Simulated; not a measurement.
# The hydrogen on a lattice site H_F in NaAsF6 (R-3) at charge −1, part 2 of 2

How does the lattice of NaAsF6 (R-3) respond to H_F at charge −1, and which states lie at the filling edge? The model is a cell of 64 host atoms with 1 F taken out and 1 H put in.

Plane-wave PAW DFT, PBEsol; relaxation and single points of a defect supercell at fixed charge in a uniform background.

So far: The structure; Geometry, PBEsol.

## (3) Levels and charges at this geometry

Level of this step: plane-wave PAW DFT, PBEsol; single point of a charged defect supercell on the structure relaxed with PBEsol.

The relaxed structure is kept and the sampling changed to a 2×2×2 shifted mesh. This run also reports how far each state near the gap is spread, and the spin density at the nuclei.

The sampling is now a 2×2×2 shifted mesh.

Contents of qm1_M1.point/input.yaml:

```yaml
crystal:
  checkpoint: "../qm1_M1.relax.run"
  host: checkpoint
total_charge: -1
basis:
  ecutwfc: 420
  xc_grid: 2
hamiltonian:
  xc: pbesol
kpoints:
  mp_grid: { grid: [2, 2, 2], shift: [0.5, 0.5, 0.5] }
magnetization:
  spin_polarized: true
  initial_magnetization: 1
  spin_locking: { lock_magnetization: hard }
scf:
  occupations: { method: fermi_dirac, width: 0.01 }
  max_iter: 80
output:
  forces: true
  eigenvalues: true
  charged_corrections:
    epsilon: 1.84
    static_epsilon: [3.75, 3.75, 3.97]
    defect_position: [0.447889, 0.340623, 0.604626]
  eigenstates: { localisation: true }
  populations: true
  efg: {}
  band_densities: [{ bands: [v1, v1] }, { bands: [c1, c1] }]
  write_density: true
  write_potential: true
  volumetric_format: npy
  elf: true
checkpoint:
  read: "../qm1_M1.relax.run"
  write: "../qm1_M1.point.run"
  compress: false
  write_wavefunctions: false
  write_every: 100000
```

Launch:

```sh
$ dft run input.yaml --threads 4 --pin off --max-ram 7536MiB --backend cpu --events-out ev --progress --plain --runs-dir out
```

Numbers of over 12 decimals in the logs are rounded to 6 here.

What it wrote:

```text
[...]
crystal.checkpoint: the structure is that of <dir>, a `relax` run, at its step 11: its result, under pbesol at a charge of -1 e; 64 atoms read, 0 with a starting moment; crystal.structure_sha256 for this input is
[...]
Crystal: 64 atoms, lattice volume = 948.449 Å³
Basis set: ecut = 420 eV, 18487 PW (Γ), exchange–correlation on 160×160×160 points (8 copies of the dense FFT grid, shifted against one another)
Bands: 326, of which v1, the nominal top of the filled ones, is band 262 counted from 1 (261 counted from 0)
Symmetry: 1 space group operations
[...]
k-points: 4 of 8 (time reversal used)
[...]
Stability of the state it starts from, as read at its close in the collinear treatment: not read negative (Ritz values of 1 − χ₀K, real part plus size of imaginary part, from 0.97 to 1.1, by its mixing steps under no symmetry); [...]
Starting moments: Σ|m| = 1 μB on 64 of 64 sites; this step starts from the density that it was given
[...]
iter 1 solved again at ethr=2.40e-6 eV; its pass at ethr=3.10e-3 eV (dr2=1.25e-2 eV) is discarded
[...]
SCF iter  11: F=-87962.486138 eV  HF=-87962.486138 eV  |F-HF|=1.99e-9  |Δ(HF+E_count)|=   7.44e-9  Δρ=2.22e-7 (↑2.22e-7 ↓1.73e-7)  dr2=1.27e-9  dr2_m=8.51e-11  M=1.000 μB ∫|m|=1.069 μB  ethr=1.23e-12  ⟨swp⟩=6.2  Hψ=11220  notcnv=0
SCF 1 converged in 11 iterations: F = -87962.486138 eV  dr2 = 1.27e-9
[...]
SCF converged after 11 iterations
[...]
Magnetization: 1.0000 μB (262.0000 up, 261.0000 down)
Absolute magnetization: 1.0298 μB (∫|ρ↑−ρ↓|, with the PAW one-centre terms)
[...]
Per-site moments (μB) at R_I (Å): [(0.00209544, 0.951598), (0.035048, 0.729235), (0.012479, 0.728952), [... 61 left out ...]
Free energy (F): -87962.486138 eV
[...]
Internal energy: -87962.486044 eV  (E = F + TS)
E sigma→0 (E₀):  -87962.486091 eV
Entropy (-TS):   -0.000094 eV (-0.001 meV/atom)
Fermi energy:    4.406344 (↑ 4.543449, ↓ 1.883632) eV
[...]
--- Forces (eV/Å), atoms counted from 1 ---
  atom   1  Na     0.00137495    -0.00715228    -0.01068981
  atom   2  As     0.00164368    -0.01594422    -0.00904052
  [... 6 atoms left out ...]
  atom   9  Na     0.00537927    -0.00765701     0.00102502
  [... 1 atom left out ...]
  atom  11  F      0.01314227     0.02271159    -0.01201400
  atom  12  H      0.00604583    -0.01498726    -0.00842243
  atom  13  F     -0.03831773     0.01144986    -0.03135658
  atom  14  F     -0.00419530    -0.00607703     0.00936397
  [... 6 atoms left out ...]
  atom  21  F     -0.01722708     0.00850309    -0.01582227
  [... 8 atoms left out ...]
  atom  30  F     -0.00840595    -0.00453272     0.01718131
  [... 4 atoms left out ...]
  atom  35  F      0.01067391     0.01415882    -0.01044556
  [... 12 atoms left out ...]
  atom  48  F      0.00586582     0.00064136     0.01011789
  [... 9 atoms left out ...]
  atom  58  As     0.00378113    -0.00282452     0.00238710
  [... 6 atoms left out ...]
  max |Σ_I F_I| component: 5.48e-6 eV/Å
--- PAW observables at the nuclei: V_zz in 10²¹ V/m², potentials from the cell's mean, atoms counted from 1 ---
  [... 16 lines on atoms farther from the defect left out ...]
  atom   9  Na V_zz =    +0.446725   η = 0.2028   by run symmetry: allowed
            electrostatic potential = -974.653090 V   contact ρ = 5875.603901 e/Å³   contact ρ_s (e/Å³): all electrons +0.169827, valence +0.164923
  [... 2 lines on atoms farther from the defect left out ...]
  atom  11  F  V_zz =   +19.288576   η = 0.0344   by run symmetry: allowed
[...]
atom  12  H  V_zz =    +1.401253   η = 0.0172   by run symmetry: allowed
[...]
atom  13  F  V_zz =   +19.278952   η = 0.0305   by run symmetry: allowed
[...]
atom  14  F  V_zz =   +18.956086   η = 0.0175   by run symmetry: allowed
[...]
atom  21  F  V_zz =   +17.477824   η = 0.0414   by run symmetry: allowed
[...]
atom  30  F  V_zz =   +17.503430   η = 0.0332   by run symmetry: allowed
[...]
atom  35  F  V_zz =   +17.498170   η = 0.0255   by run symmetry: allowed
[...]
atom  48  F  V_zz =   +17.372710   η = 0.0459   by run symmetry: allowed
[...]
atom  58  As V_zz =   -17.171226   η = 0.0114   by run symmetry: allowed
[...]
--- Charged-cell corrections in eV (Makov–Payne, q = -1.000 e, ε = 1.840 of the electrons, [3.750, 3.750, 3.970] with the ions) ---
[...]
E_corr1          = +1.149344  (monopole, q²α_M/2εL)
  F Makov-Payne    = n/a  (the rows are of the electrons' constant alone; dft place-levels tells what screens the charge)
[...]
--- Band table (eV; the first three rows and the last of 8) ---
[...]
[... further k-points left out ...]
--- Löwdin populations: 64 sites ---
  site symbol       q [e]    m [muB]
     0     Na      8.2217     0.0204
     1     As     12.8438     0.0770
  [... 6 atoms left out ...]
     8     Na      8.2139     0.0232
  [... 1 atom left out ...]
    10      F      7.4718     0.0093
    11      H      1.0227     0.0013
    12      F      7.4762     0.0111
    13      F      7.4785     0.0143
  [... 6 atoms left out ...]
    20      F      7.4958     0.0007
  [... 8 atoms left out ...]
    29      F      7.4960     0.0008
  [... 4 atoms left out ...]
    34      F      7.4968     0.0007
  [... 12 atoms left out ...]
    47      F      7.4955     0.0008
  [... 9 atoms left out ...]
    57     As     13.0400     0.0023
  [... 6 atoms left out ...]
  spilling = 0.004706 (of n_electrons = 523.000000)
--- Band densities, each state counted as filled ---
  window                                       electrons  max residual (eV)  cut levels
  bands: [v1, v1]                    1.000000 + 1.000000             1.8e-4           0
  bands: [c1, c1]                    1.000000 + 1.000000             1.5e-4           0
```

Run time: 4.6 min. Hardware: 4 threads of Arm Neoverse V1, shared host; peak memory 5.8 GiB.

Under PBEsol at a 2×2×2 shifted mesh the largest force component on this structure is 0.06 eV/Å.

From eigenstates.tsv, first k-point; energies on the run's zero. The participation number counts the atoms that a state is spread over, of 64; bands count from 0.

```csv
spin,band,energy (eV),occupation,participation,largest share on,share
down,255,-1.107,1.00,20.2,F52,0.10
down,256,-1.099,1.00,8.7,F5,0.19
down,257,-1.085,1.00,11.8,F39,0.14
down,258,-1.045,1.00,5.4,F24,0.22
down,259,-0.875,1.00,4.3,F35,0.25
down,260,-0.585,1.00,5.2,H12,0.31
down,261,4.335,0.00,46.1,As42,0.05
down,262,4.820,0.00,29.7,As34,0.09
down,263,4.883,0.00,15.9,As42,0.14
down,264,4.919,0.00,13.2,As2,0.20
down,265,4.948,0.00,11.7,As50,0.21
up,256,-1.117,1.00,11.7,F5,0.15
up,257,-1.099,1.00,11.5,F55,0.18
up,258,-1.066,1.00,5.5,F24,0.22
up,259,-0.877,1.00,4.2,F35,0.25
up,260,-0.588,1.00,5.2,H12,0.31
up,261,4.268,1.00,44.7,As42,0.05
up,262,4.748,0.00,27.5,As34,0.09
up,263,4.798,0.00,15.5,As42,0.14
up,264,4.824,0.00,10.4,As2,0.23
up,265,4.900,0.00,10.0,As50,0.23
up,266,4.916,0.00,15.5,As18,0.14
```

Valence electrons by atom (Löwdin), nearest atoms first, with the excess over far atoms of the same element, which can also hold differences between inequivalent host sites (the log counts sites from 0):

```csv
atom,distance from the centre (Å),electrons,excess
H12,0.25,1.023,-
As58,1.70,13.040,0.229
F21,2.40,7.496,0.031
F35,2.49,7.497,0.032
F30,2.53,7.496,0.031
F48,2.62,7.496,0.031
Na9,2.70,8.214,-0.008
F13,3.08,7.476,0.011
```

The atoms' spheres hold 0.66 of the 1 μB, none over 0.04 μB.

Contact couplings A = (2/3) μ0 ge μB gN μN ρs / (2S h), for each element's most abundant magnetic isotope:

```csv
atom,isotope,distance from the centre (Å),contact spin density (e/Å³),A (MHz)
As2,75As,6.35,15.4,1757.7
As42,75As,4.24,14.5,1653.5
As26,75As,4.92,12.1,1373.2
As34,75As,4.01,11.5,1305.0
As18,75As,4.73,9.18,1044.6
As10,75As,5.09,7.17,816.3
As50,75As,5.80,6.01,684.4
F24,19F,5.85,0.367,228.8
F15,19F,4.89,0.365,227.7
F27,19F,6.09,0.364,226.7
```

Spin density in the bc plane at fractional x = 0.448, through the centre, with atoms of F and H within 0.45 Å of it.

Ten even steps from '0' (0.000 e/Å³) to '9' (0.054 e/Å³), each cell a mean:
```
22320000000000001110000000000001
01110000000000000000000000000000
00000000000000000000000000000000
00000000000000000000000000000000
00000000000000000000000000000000
00000000000000000000000000000000
00000000000000000000000000000000
00000000000000000000000000000000
03100000000000000000000001232000
10100000000000000000000000189112
33100000000000000000000000002013
33410000000000000000000000000013
23320000000000000000000000000001
00110000000000000000000000000000
00000000000000000000000000000000
00000000000000000000000000000000
00000000000000000000000000000000
00000000000000000000000000000000
00000000000000000000000000000000
00000000000000000000000000000000
01000000000000000100000000000000
00000000000430000000000000165001
21000000000010011100000000025102
22210000000000011110000000000002
```
Columns run along b (11.3 Å), rows up along c (11.3 Å). Atoms in or near the plane, at fractional coordinates: F at (0.34, 0.10), H at (0.35, 0.60), F at (0.06, 0.66), F at (0.85, 0.09), F at (0.55, 0.16), F at (0.85, 0.61), F at (0.56, 0.66).

Valence density in the bc plane at fractional x = 0.448, through the centre, with atoms of F and H within 0.45 Å of it. It is the smooth field of the valence electrons, not physical close to the nuclei.

Ten steps, logarithmic in the rise over the least value, from '0' (0 e/Å³) to '9' (11 e/Å³), each cell a mean:
```
67642211000001135653222100001123
34432222100000012443222210000001
12332222100000001233212210000000
01222111000000000011110000000000
00011000000000000000000000000000
00000000000000010000000000000001
32100000000000233210000012110012
66520000011111246642000135642124
67752000013432246774100137996323
45653100013454445664200025898544
76432100001234567543210001467556
88632100000012368742210000023336
57642221000001235643222100000113
23432222100000013443223210000001
12222122100000001232212210000000
01111111100000000111111100000000
00000000000000000000000000000000
00000000000000010000000000000000
21000000111001233210000001000012
55310001355321256641000123321123
67631001379852246764100136874223
56642000269985345664200026998534
75432100025775467643210003688656
88632100001343368853210000245446
```
Columns run along b (11.3 Å), rows up along c (11.3 Å). Atoms in or near the plane, at fractional coordinates: F at (0.34, 0.10), H at (0.35, 0.60), F at (0.06, 0.66), F at (0.85, 0.09), F at (0.55, 0.16), F at (0.85, 0.61), F at (0.56, 0.66).

Electrostatic potential energy in the bc plane at fractional x = 0.448, through the centre, with atoms of F and H within 0.45 Å of it. With pseudopotentials it is smooth inside the atoms' cores, unlike the true potential.

Values in eV, 13 rows by 16 columns, each cell a mean:
```
-11 -15   1   7   8   8   7   0 -11 -13   1   7   8   8   7   0
  5   1   4   7   8   9   8   8   5   3   5   7   8   9   8   8
  8   8   7   8   8   8   8   9   8   8   7   8   9   9   8   9
  4   8   8   7   7   7   7   7   4   8   7   8   7   7   8   7
-20 -10   7   7   5  -7   0  -2 -23  -6   8   7  -6 -23  -4   0
-13  -8   6   8   7  -3  -8 -14 -14  -5   7   8   6 -14 -19 -15
 -9 -15   2   7   8   7   5  -7 -12 -12   4   8   8   8   5  -7
 -1  -5   2   7   8   8   8   6   0  -2   4   7   8   9   8   6
  8   7   7   8   9   9   9   8   8   7   7   8   9   9   8   8
  8   8   7   8   8   8   8   8   8   8   8   8   8   8   8   8
 -3   6   7   7   1  -1   6   2 -12   4   7   7   5   3   7   5
-18  -7   7   8  -5 -28 -14  -9 -20  -8   7   8  -3 -28 -12  -7
-10  -9   5   8   8  -1  -8 -13 -10 -10   5   8   8  -5 -13 -14
```
Columns run along b (11.3 Å; values clipped at the 3rd and 97th percentile), rows up along c (11.3 Å). Atoms in or near the plane, at fractional coordinates: F at (0.34, 0.10), H at (0.35, 0.60), F at (0.06, 0.66), F at (0.85, 0.09), F at (0.55, 0.16), F at (0.85, 0.61), F at (0.56, 0.66).

## (4) Results

```json
{"charge": "−1", "total moment": "1.00 μB, locked in the input", "energy gained in the first finished relaxation of this state as set up": "2.01 eV, from the randomly displaced start", "largest displacement from the ideal sites": "0.38 Å", "neighbours of H12": "As 1.51, F 2.37, F 2.38, F 2.38, F 2.39, Na 2.92 Å", "move of H12 off its site": "0.25 Å", "states at the filling edge": "highest filled above lowest empty"}
```

In words: At charge −1 the cell relaxes by 2.01 eV from its start (a figure that depends in part on that start) in its first finished relaxation; after the last one (PBEsol) atoms stand up to 0.38 Å from the ideal sites. The energy fell by 2.007 eV from the randomly displaced start; against the sites as typed, Na9 ends farthest off, by 0.38 Å, once the mean shift is taken out. Under PBEsol at a 2×2×2 shifted mesh, the highest filled level lies above the lowest empty one, over k-points or spin channels, under a smearing of 0.01 eV. Under PBEsol the spin or a carrier reads as spread out; as far as it is, those hyperfine couplings shrink as the cell grows and aren't those of a centre alone. Keep in mind: PBEsol makes the gap too small and tends to spread out bound carriers.

[Logs are printed without paths, hosts, clocks, repeated set-up lines and the standing remarks that a program may print on its own settings, such as how far it seeks lower states.]

[Hosts, paths, dates, database ids (printed as entryN), source tags and the programs' standing remarks are cut or masked in the printed files.]

[A defect's name tells the site on which it was built; relaxed atoms can leave that site.]

[For some hosts the program warned that the k-mesh of the response run may be too coarse for force constants and the static dielectric constant; such warnings are not shown here.]
